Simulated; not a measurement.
# CsYbF3 (Pm-3m): phonon inputs changed, part 2 of 3

Wanted: the effect of changed and faulty phonon settings on CsYbF3 (Pm-3m).

DFT PBEsol+U, scalar-relativistic, plane waves, PAW.

So far. Step 2 (Modes at Γ): Before it was imposed, the acoustic sum rule was missed by 8.5e-4 eV/Å² and the charge sum rule by 2.0e-4 e. Small misses are needed for a sound result but don't prove that mesh and cutoff are converged. The lowest optical mode is real, 58.0 cm⁻¹.

## (3) Response at finite wavevector

Stability and thermal properties need the whole zone. Linear response on a 4×4×4 q mesh gives force constants as far as a supercell of that size would, and the tensors from the zone-centre run are typed in so that the long-range dipole term is interpolated apart.

Input file input.yaml:

```yaml
crystal:
  lattice:
    - [4.5824617149, 0.0, 0.0]
    - [0.0, 4.5824617149, 0.0]
    - [0.0, 0.0, 4.5824617149]
  atoms:
    - { symbol: Cs, position: [0.0, 0.0, 0.0] }
    - { symbol: Yb, position: [0.5, 0.5, 0.5] }
    - { symbol: F, position: [0.0, 0.5, 0.5] }
    - { symbol: F, position: [0.5, 0.5, 0.0] }
    - { symbol: F, position: [0.5, 0.0, 0.5] }
kpoints:
  mp_grid: { grid: [8, 8, 8] }
hamiltonian:
  xc: pbesol
  hubbard: { sites: [{ species: Yb, l: f, u_eff: 6.0 }] }
scf:
  occupations: { method: fixed }
  convergence: { dr2_threshold: 1.0e-10 }
output:
  eigenvalues: true
phonons:
  method: dfpt
  qmesh: [4, 4, 4]
  temperatures: { t_max: 1000, t_step: 50 }
  qpath:
    path:
      - [[0.0, 0.0, 0.0], [0.0, 0.5, 0.0], [0.5, 0.5, 0.0], [0.0, 0.0, 0.0], [0.5, 0.5, 0.5], [0.0, 0.5, 0.0]]
      - [[0.5, 0.5, 0.5], [0.5, 0.5, 0.0]]
    npoints: 10
  non_analytic_term:
    high_frequency_dielectric_tensor: [[2.5491, 0.0, 0.0], [0.0, 2.5491, 0.0], [0.0, 0.0, 2.5491]]
    born_effective_charges:
      - { species: Cs, tensor: [[1.3606, 0.0, 0.0], [0.0, 1.3606, 0.0], [0.0, 0.0, 1.3606]] }
      - { species: Yb, tensor: [[2.4614, 0.0, 0.0], [0.0, 2.4614, 0.0], [0.0, 0.0, 2.4614]] }
      - { species: F, tensor: [[-1.8131, 0.0, 0.0], [0.0, -1.0044, 0.0], [0.0, 0.0, -1.0044]] }
      - { species: F, tensor: [[-1.0044, 0.0, 0.0], [0.0, -1.0044, 0.0], [0.0, 0.0, -1.8131]] }
      - { species: F, tensor: [[-1.0044, 0.0, 0.0], [0.0, -1.8131, 0.0], [0.0, 0.0, -1.0044]] }
    source: "zone-centre run at this cell"
```

The run is started by

```
$ dft run input.yaml --threads 4 --pin off --max-ram 14336MiB --backend cpu --events-out ev --progress --plain --runs-dir out
```

Numbers of over 12 decimals in the logs are rounded to 6 here.

Log:

```text
[...]
Crystal: 5 atoms, lattice volume = 96.227 Å³
Basis set: ecut = 420 eV, 1863 PW (Γ), exchange–correlation on 64×64×64 points (8 copies of the dense FFT grid, shifted against one another)
Bands: 33, of which v1, the nominal top of the filled ones, is band 27 counted from 1 (26 counted from 0)
Symmetry: 48 space group operations
k-points: 35 of 512
[...]
SCF iter   1: F=—  HF=-21673.978605 eV  |F-HF|=—  |Δ(HF+E_count)|=         —  Δρ=9.48e-2  dr2=7.64e0  ethr=3.10e-3  ⟨swp⟩=5.2  Hψ=4438  notcnv=0  defer=122
[...]
SCF iter  13: F=-21671.672402 eV  HF=-21671.672402 eV  |F-HF|=0.00e0  |Δ(HF+E_count)|=  3.27e-11  Δρ=1.19e-7  dr2=8.27e-12  ethr=1.00e-12  ⟨swp⟩=6.9  Hψ=6263  notcnv=0
SCF 1 converged in 13 iterations: F = -21671.672402 eV  dr2 = 8.27e-12
[...]
NSCF: frozen V_eff on 35 k-points
[...]
SCF converged after 13 iterations
Free energy (F): -21671.672402 eV
[...]
Internal energy: -21671.672402 eV  (E = F + TS)
E sigma→0 (E₀):  -21671.672402 eV
Fermi energy:    8.555514 eV
[...]
--- Band table (eV; the first three rows and the last of 35) ---
  k-point 0: bands = [... 23 lower, 8.4002, 8.5555, 8.5555, 8.5555, 10.2917, 11.7905, 11.7905, 12.6946, ... 2 higher]
  k-point 1: bands = [... 23 lower, 8.3995, 8.5289, 8.5481, 8.5481, 10.5430, 11.9081, 11.9949, 12.7765, ... 2 higher]
  k-point 2: bands = [... 23 lower, 8.3981, 8.4784, 8.5344, 8.5344, 11.1626, 12.2136, 12.5479, 13.0104, ... 2 higher]
  k-point 34: bands = [... 23 lower, 8.3010, 8.3553, 8.3553, 8.3553, 12.6060, 12.6060, 12.6060, 14.9385, ... 2 higher]
Occupation matrices written to <dir>
[...]
ASR residual: 8.448e-4 → 0.000e0 eV/Å²; symmetrization residual: 3.763e-8 eV/Å²
  ASR residual per site (eV/Å²): 9.14e-7 7.98e-4 8.45e-4 8.45e-4 8.45e-4
[...]
--- Phonons (arbitrary-q DFPT): 10 irreducible q on the 4×4×4 mesh ---
  q = [0.0000, 0.0000, 0.0000] (star 1, of the zone-centre solve; hermiticity 1.04e-8, symmetrization 4.69e-12): -0.00 -0.00 0.00 58.05 58.05 58.05 86.21 86.21 86.21 112.16 112.16 112.16 335.06 335.06 335.06
  q = [0.0000, 0.0000, 0.2500] (star 6, 9 solved perturbations in 880 linear systems a pass and spin channel, the states on 120 of 512 k-point pairs; hermiticity 1.18e-8, symmetrization 1.09e-12): 27.98 27.98 56.12 56.12 58.59 93.06 93.82 97.46 97.46 114.23 114.23 194.64 334.53 334.53 404.66
[...]
sum rule: each row above includes the acoustic sum rule's correction from the zone centre's row sums; it moved no ω² by more than (3.48 cm⁻¹)²
  mesh force constants: q→R imaginary residual 9.59e-19; ASR residual 8.448e-4 → 0.000e0 eV/Å²; symmetrization residual 7.105e-15 eV/Å²
  interpolated dispersion: 63 rows × 15 modes
  density of states and harmonic sums: on the 16×16×16 q-mesh, interpolated from the force constants of a 4×4×4 supercell (with the dipole–dipole term of supplied tensors)
  largest difference from the sums on the solved wave vectors: F 9.65e-3 eV, S 1.36e-5 and C_V 3.96e-6 eV/K
  zero-point energy: 0.139895 eV/cell   skipped modes (ω ≤ 0): 3   left out of the sums: 4.88e-5 of the cell's modes: C_V's classical limit lies that fraction below 3 k_B per atom; for a crystal, a wire or a layer, F and S can be off by more, and a phonons.interpolated_qmesh denser along its periods is the remedy for the sampling
```

It took 35 min on 4 threads of Arm Neoverse V1, shared host; peak memory 6.2 GiB; 2.2 h of CPU time.

This step gave:

```
sum-rule residual before enforcement                       : 8.45e-4 eV/Å²
lowest frequency on the path                               : 0 cm⁻¹
highest frequency on the path or at a solved wavevector    : 453.4 cm⁻¹
mean frequency                                             : 150.5 cm⁻¹
Debye temperature (second moment)                          : 357 K
logarithmic mean frequency                                 : 113.3 cm⁻¹
lowest mode on the q mesh (acoustic modes at Γ apart)      : 22.31 cm⁻¹
zero-point energy per atom                                 : 27.98 meV
heat capacity at 300 K                                     : 23.38 J/(mol atoms K)
vibrational entropy at 300 K                               : 40.99 J/(mol atoms K)
edges of the widest gap between branches, on path and mesh : 203.6, 332.5 cm⁻¹
```

Frequencies (cm⁻¹) solved at each irreducible wavevector; negative means imaginary. Frequencies by wavevector, by row:

```csv
q in reciprocal lattice units,star,mode 1,mode 2,mode 3,mode 4,mode 13,mode 14,mode 15
0 0 0,1,0,0,0,58,335.1,335.1,335.1
0 0 0.25,6,28,28,56.1,56.1,334.5,334.5,404.7
0 0 -0.5,3,46.4,46.4,46.4,46.4,334,334,415
0 0.25 0.25,12,38,43.9,56.5,58.1,333.9,350.2,415.5
0 0.25 -0.5,12,45.8,47.8,54.7,57.4,333.2,354.6,426.6
0 -0.5 -0.5,3,34.5,45.1,48.9,48.9,332.5,364.7,439
0.25 0.25 0.25,8,47,47,53.3,63.5,349.9,349.9,425.6
0.25 0.25 -0.5,12,47.5,49.6,52.9,56.2,349.6,356.8,436
0.25 -0.5 -0.5,6,29.1,50,51.1,51.1,352.1,364.6,445.9
-0.5 -0.5 -0.5,1,22.3,22.3,22.3,54.3,364.4,364.4,453.4
```

Symmetry leaves 10 wavevectors to solve. The lowest mode among them, the acoustic zeros apart, lies at q = (-0.5, -0.5, -0.5) and is real, 22.3 cm⁻¹.

## (4) Test: three SCF iterations

The change under test: three SCF iterations. The ground state may not be reached. Against the base run the input also has no typed dielectric and Born tensors and no q mesh.

input.yaml, the sections that differ from step 3:

```yaml
scf:
  occupations: { method: fixed }
  convergence: { dr2_threshold: 1.0e-10 }
  max_iter: 3
phonons:
  method: dfpt
# crystal, kpoints, hamiltonian, output: as in step 3
```

Log:

```text
Cs: projections on atomic orbitals take those of the free atom [Kr 4d10] 5s2 5p6 6s1, of charge +0.00 (hamiltonian.pseudopotentials.projection_atoms); the dataset's partial waves leave at most 8.5e-6 of an orbital's norm unspanned inside its sphere
Yb: projections on atomic orbitals take those of the free atom [Kr 4d10] 4f14 5s2 5p6 5d0 6s2, of charge +0.00 (hamiltonian.pseudopotentials.projection_atoms); the dataset's partial waves leave at most 1.5e-4 of an orbital's norm unspanned inside its sphere
F: projections on atomic orbitals take those of the free atom [He] 2s2 2p5, of charge +0.00 (hamiltonian.pseudopotentials.projection_atoms); the dataset's partial waves leave at most 1.6e-8 of an orbital's norm unspanned inside its sphere
Engine: dft, aarch64-unknown-linux-gnu
Pseudopotentials: kind: paw
Pseudopotential: Cs, paw, valence charge 9, recommended cutoff 420 eV (normal), Cs.paw
Pseudopotential: Yb, paw, valence charge 24, recommended cutoff 420 eV (normal), Yb.paw
Pseudopotential: F, paw, valence charge 7, recommended cutoff 420 eV (normal), F.paw
Functional definition: PBEsol
  exchange = pbesol_x
  correlation = pbesol_c
Crystal: 5 atoms, lattice volume = 96.227 Å³
Basis set: ecut = 420 eV, 1863 PW (Γ), exchange–correlation on 64×64×64 points (8 copies of the dense FFT grid, shifted against one another)
Bands: 33, of which v1, the nominal top of the filled ones, is band 27 counted from 1 (26 counted from 0)
Symmetry: 48 space group operations
k-points: 170 of 512 (irreducible under 2 space group operations, time reversal used)
Non-local potential: Cs, projectors of the file, l = 0: 3, l = 1: 2, l = 2: 2, l = 3: 2
Non-local potential: Yb, projectors of the file, l = 0: 3, l = 1: 2, l = 2: 2, l = 3: 3
Non-local potential: F, projectors of the file, l = 0: 2, l = 1: 2, l = 2: 1
PAW form: soft (Blöchl's): semilocal exchange-correlation on the pseudo side does not see the compensation charge
PAW frozen core: Cs, regenerated for the run's functional, and the local potential with it (the file was generated under x = pbe(κ = 0.804, μ = 0.219515), c = pbe(β = 0.066725))
PAW frozen core: Yb, regenerated for the run's functional, and the local potential with it (the file was generated under x = pbe(κ = 0.804, μ = 0.219515), c = pbe(β = 0.066725))
PAW frozen core: F, regenerated for the run's functional, and the local potential with it (the file was generated under x = pbe(κ = 0.804, μ = 0.219515), c = pbe(β = 0.066725))
PAW one-centre angular grid: Cs, 194 points (default); XC on 64 Gauss nodes
PAW one-centre angular grid: Yb, 590 points (default); XC on 64 Gauss nodes
PAW one-centre angular grid: F, 110 points (default); XC on 64 Gauss nodes
Initial density: superposition of atomic densities (chi_scale 0.1, normalization cell, long waves kept (reshape's long-wave potential 0.00 eV rms))
Initial wavefunctions: pseudopotential atomic-orbital guess
Functional: x = pbesol(κ = 0.804, μ = 0.123457), c = pbesol(β = 0.046)
SCF iter   1: F=—  HF=-21673.977776 eV  |F-HF|=—  |Δ(HF+E_count)|=         —  Δρ=9.50e-2  dr2=7.67e0  ethr=3.10e-3  ⟨swp⟩=11.1  Hψ=74242  notcnv=0
preconditioner: auto → Resta (q_TF=auto, 2.478 Å⁻¹)  ε∞=4.9  [insulator: Δε(μ)=3.381 eV  Ē_g=13.771 eV  n_scr=26 (ndim 8)  ℏωp=27.3 eV  f_vac=0.002  ε∞_Penn≈4.9]
SCF iter   2: F=—  HF=-21672.393890 eV  |F-HF|=—  |Δ(HF+E_count)|=    1.58e0  Δρ=3.19e-2  dr2=1.12e0  ethr=3.10e-3  ⟨swp⟩=10.7  Hψ=59176  notcnv=0
SCF iter   3: F=—  HF=-21671.933926 eV  |F-HF|=—  |Δ(HF+E_count)|=   4.60e-1  Δρ=2.42e-2  dr2=7.70e-1  ethr=2.08e-3  ⟨swp⟩=9.2  Hψ=51553  notcnv=0
Occupation matrices written to <dir>
Error: did not converge after 3 iterations: dr2 = 7.70e-1 (threshold 1.00e-10), under the density mixer `msr1`, which `scf.mixing.algorithm: auto` chose by the deck's other keys (type `scf.mixing.algorithm: msr1` to keep it); at k-index 0, counted from 0 in this SCF's own list of k-points, the highest band that the last eigensolve's fill by count filled, 7.520946 eV, and the lowest that it left empty, 9.967643 eV, la [...]
```

It took 12 s on 4 threads; peak memory 0.85 GiB.

The run stopped without converging, so none of its numbers is a property of the system.

The program's message: “did not converge after 3 iterations: dr2 = 7.70e-1 (threshold 1.00e-10), under the density mixer `msr1`, which `scf.mixing.algorithm: auto` chose by the deck's other keys (type `scf.mixing.algorithm: …”

The fault put into the input: too few SCF iterations.

## (5) Test: Gaussian smearing 0.01 eV

The change under test: Gaussian smearing 0.01 eV. Smearing changes how the states near the Fermi level or the gap screen a displacement. Against the base run the input also has a 2×2×2 q mesh and no typed dielectric and Born tensors.

input.yaml, the sections that differ from step 4:

```yaml
scf:
  occupations: { method: gaussian, width: 0.01 }
  convergence: { dr2_threshold: 1.0e-10 }
phonons:
  method: dfpt
  qmesh: [2, 2, 2]
  temperatures: { t_max: 1000, t_step: 50 }
  qpath:
    path:
      - [[0.0, 0.0, 0.0], [0.0, 0.5, 0.0], [0.5, 0.5, 0.0], [0.0, 0.0, 0.0], [0.5, 0.5, 0.5], [0.0, 0.5, 0.0]]
      - [[0.5, 0.5, 0.5], [0.5, 0.5, 0.0]]
    npoints: 10
# crystal, kpoints, hamiltonian, output: as in step 4
```

Log:

```text
[...]
Crystal: 5 atoms, lattice volume = 96.227 Å³
Basis set: ecut = 420 eV, 1863 PW (Γ), exchange–correlation on 64×64×64 points (8 copies of the dense FFT grid, shifted against one another)
Bands: 33, of which v1, the nominal top of the filled ones, is band 27 counted from 1 (26 counted from 0)
Symmetry: 48 space group operations
k-points: 170 of 512 (irreducible under 2 space group operations, time reversal used)
[...]
SCF iter   1: F=—  HF=-21673.978551 eV  |F-HF|=—  |Δ(HF+E_count)|=         —  Δρ=9.48e-2  dr2=7.63e0  ethr=3.10e-3  ⟨swp⟩=8.1  Hψ=29193  notcnv=0
[...]
SCF iter  13: F=-21671.672402 eV  HF=-21671.672402 eV  |F-HF|=1.09e-11  |Δ(HF+E_count)|=  2.55e-11  Δρ=1.24e-7  dr2=9.12e-12  ethr=1.00e-12  ⟨swp⟩=7.3  Hψ=31263  notcnv=0
SCF 1 converged in 13 iterations: F = -21671.672402 eV  dr2 = 9.12e-12
[...]
k-points: 35 of 512
[...]
iter 1 solved again at ethr=2.95e-8 eV; its pass at ethr=3.10e-3 eV (dr2=1.59e-5 eV) is discarded
SCF iter   1: F=—  HF=-21671.672400 eV  |F-HF|=—  |Δ(HF+E_count)|=         —  Δρ=9.29e-7  dr2=5.91e-10  ethr=2.95e-8  ⟨swp⟩=4.1  Hψ=10225  notcnv=0
eigensolver tolerance schedule: the retry pair's looser diagonalisation over-reported the residual by 26980.59 of it (diagonalisation noise at 0.35 of the residual, at the tolerance the schedule requests for it); recorded, not acted on — ethr = c·dr2/N_el stays at c = 1.0e-1
[...]
SCF iter   2: F=—  HF=-21671.672402 eV  |F-HF|=—  |Δ(HF+E_count)|=   1.70e-6  Δρ=1.37e-6  dr2=1.28e-9  ethr=1.09e-12  ⟨swp⟩=4.0  Hψ=3820  notcnv=0
[...]
SCF iter   4: F=-21671.672402 eV  HF=-21671.672402 eV  |F-HF|=1.09e-10  |Δ(HF+E_count)|=  5.82e-11  Δρ=2.99e-7  dr2=6.11e-11  ethr=1.00e-12  ⟨swp⟩=3.8  Hψ=3390  notcnv=0
SCF 2 converged in 4 iterations: F = -21671.672402 eV  dr2 = 6.11e-11
k-points: 75 of 512 (irreducible under 8 space group operations, time reversal used)
[...]
SCF iter   5: F=-21671.672402 eV  HF=-21671.672402 eV  |F-HF|=1.46e-10  |Δ(HF+E_count)|=  1.82e-11  Δρ=3.33e-7  dr2=7.27e-11  ethr=1.00e-12  ⟨swp⟩=10.4  Hψ=11611  notcnv=0
SCF 3 converged in 5 iterations: F = -21671.672402 eV  dr2 = 7.27e-11
[...]
SCF converged after 13 iterations
Free energy (F): -21671.672402 eV
[...]
Internal energy: -21671.672402 eV  (E = F + TS)
E sigma→0 (E₀):  -21671.672402 eV
Fermi energy:    9.423656 eV
[...]
--- Band table (eV; the first three rows and the last of 170) ---
  k-point 0: bands = [... 23 lower, 8.4002, 8.5555, 8.5555, 8.5555, 10.2917, 11.7905, 11.7905, 12.6946, ... 2 higher]
  k-point 1: bands = [... 23 lower, 8.3995, 8.5289, 8.5481, 8.5481, 10.5430, 11.9081, 11.9949, 12.7765, ... 2 higher]
  k-point 2: bands = [... 23 lower, 8.3981, 8.4784, 8.5344, 8.5344, 11.1626, 12.2136, 12.5479, 13.0104, ... 2 higher]
  k-point 169: bands = [... 23 lower, 8.3010, 8.3553, 8.3553, 8.3553, 12.6060, 12.6060, 12.6060, 14.9385, ... 2 higher]
Occupation matrices written to <dir>
[...]
ASR residual: 8.422e-4 → 0.000e0 eV/Å²; symmetrization residual: 3.544e-8 eV/Å²
  ASR residual per site (eV/Å²): 4.85e-6 8.01e-4 8.42e-4 8.42e-4 8.42e-4
[...]
Unit cell's response to a homogeneous field, on a k mesh of 8×8×8: 1 representative field direction (Σ response iterations 9)
  ε∞ (high-frequency dielectric tensor):
        2.548974    -0.000000    -0.000000
        0.000000     2.548974     0.000000
       -0.000000     0.000000     2.548974
  ε⁰ (static dielectric tensor): not given — the deck does not say what the cell's rigid motions are, and on a molecule in a box or a wire the rigid rotations would enter the sum over the modes at Γ. For a crystal or a slab, whose only rigid motions are the translations, set phonons.rigid_motions: translations.
  Born effective charges Z* (e; rows j = field, columns β = displacement):
    site 0:
         1.36084    0.00000   -0.00000
        -0.00000    1.36084    0.00000
        -0.00000    0.00000    1.36084
    site 1:
         2.46132   -0.00000    0.00000
         0.00000    2.46132    0.00000
         0.00000    0.00000    2.46132
    site 2:
        -1.81318    0.00000   -0.00000
        -0.00000   -1.00449    0.00000
         0.00000    0.00000   -1.00449
    site 3:
        -1.00449    0.00000   -0.00000
        -0.00000   -1.00449    0.00000
         0.00000    0.00000   -1.81318
    site 4:
        -1.00449    0.00000   -0.00000
        -0.00000   -1.81318    0.00000
         0.00000    0.00000   -1.00449
  Z* charge neutrality: 3.903e-6 e pre-enforcement
  k-mesh period / interband length: 36.7 Å / 1.12 Å = 32.61 at k = (0.0000, 0.0000, 0.0000), direct gap 1.736 eV — 14 or more, which is no proof of convergence
  optical modes at Γ without the LO–TO term, one row a degenerate level:
      ω (cm⁻¹)  modes    IR ((D/Å)²/amu)
         58.05      3             2.6150
         86.21      3             0.0000
        112.16      3             8.8899
        335.06      3            11.2112
  optical modes at Γ + LO–TO along q̂ = [1.0000, 0.0000, 0.0000]:
      ω (cm⁻¹)  modes    IR ((D/Å)²/amu)
         58.05      2             1.7434
         70.60      1             0.0343
         86.21      3             0.0000
        112.16      2             5.9266
        185.79      1             1.7233
        335.06      2             7.4741
        393.14      1             5.8145
  optical modes at Γ + LO–TO along q̂ = [0.0000, 1.0000, 0.0000]:
      ω (cm⁻¹)  modes    IR ((D/Å)²/amu)
         58.05      2             1.7434
         70.60      1             0.0343
         86.21      3             0.0000
        112.16      2             5.9266
        185.79      1             1.7233
        335.06      2             7.4741
        393.14      1             5.8145
  optical modes at Γ + LO–TO along q̂ = [0.0000, 0.0000, 1.0000]:
      ω (cm⁻¹)  modes    IR ((D/Å)²/amu)
         58.05      2             1.7434
         70.60      1             0.0343
         86.21      3             0.0000
        112.16      2             5.9266
        185.79      1             1.7233
        335.06      2             7.4741
        393.14      1             5.8145
--- Phonons (arbitrary-q DFPT): 4 irreducible q on the 2×2×2 mesh ---
[...]
interpolated dispersion: 63 rows × 15 modes
[...]
```

Run time: 6.9 min. Hardware: 4 threads; peak memory 4 GiB; 25 min of CPU time.

This step gave:

- sum-rule residual before enforcement: 8.42e-4 eV/Å²
- miss of the charge sum rule: 3.90e-6 e
- mean frequency: 150.3 cm⁻¹
- Debye temperature (second moment): 356 K
- logarithmic mean frequency: 113.5 cm⁻¹
- zero-point energy per atom: 27.94 meV
- heat capacity at 300 K: 23.39 J/(mol atoms K)
- vibrational entropy at 300 K: 40.94 J/(mol atoms K)

Frequencies (cm⁻¹) solved at each irreducible wavevector; negative means imaginary. Frequencies by wavevector, by row:

```
q in reciprocal lattice units  star  mode 1  mode 2  mode 3  mode 4  mode 13  mode 14  mode 15
                        0 0 0     1       0       0       0      58    335.1    335.1    335.1
                     0 0 -0.5     3    46.4    46.4    46.4    46.4      334      334      415
                  0 -0.5 -0.5     3    34.5    45.1    48.9    48.9    332.5    364.7      439
               -0.5 -0.5 -0.5     1    22.3    22.3    22.3    54.3    364.4    364.4    453.4
```

(Continued in part 3 of 3.)

[Logs are printed without paths, hosts, clocks, repeated set-up lines and the standing remarks that a program may print on its own settings, such as how far it seeks lower states.]

[Hosts, paths, dates, database ids (printed as entryN), source tags and the programs' standing remarks are cut or masked in the printed files.]
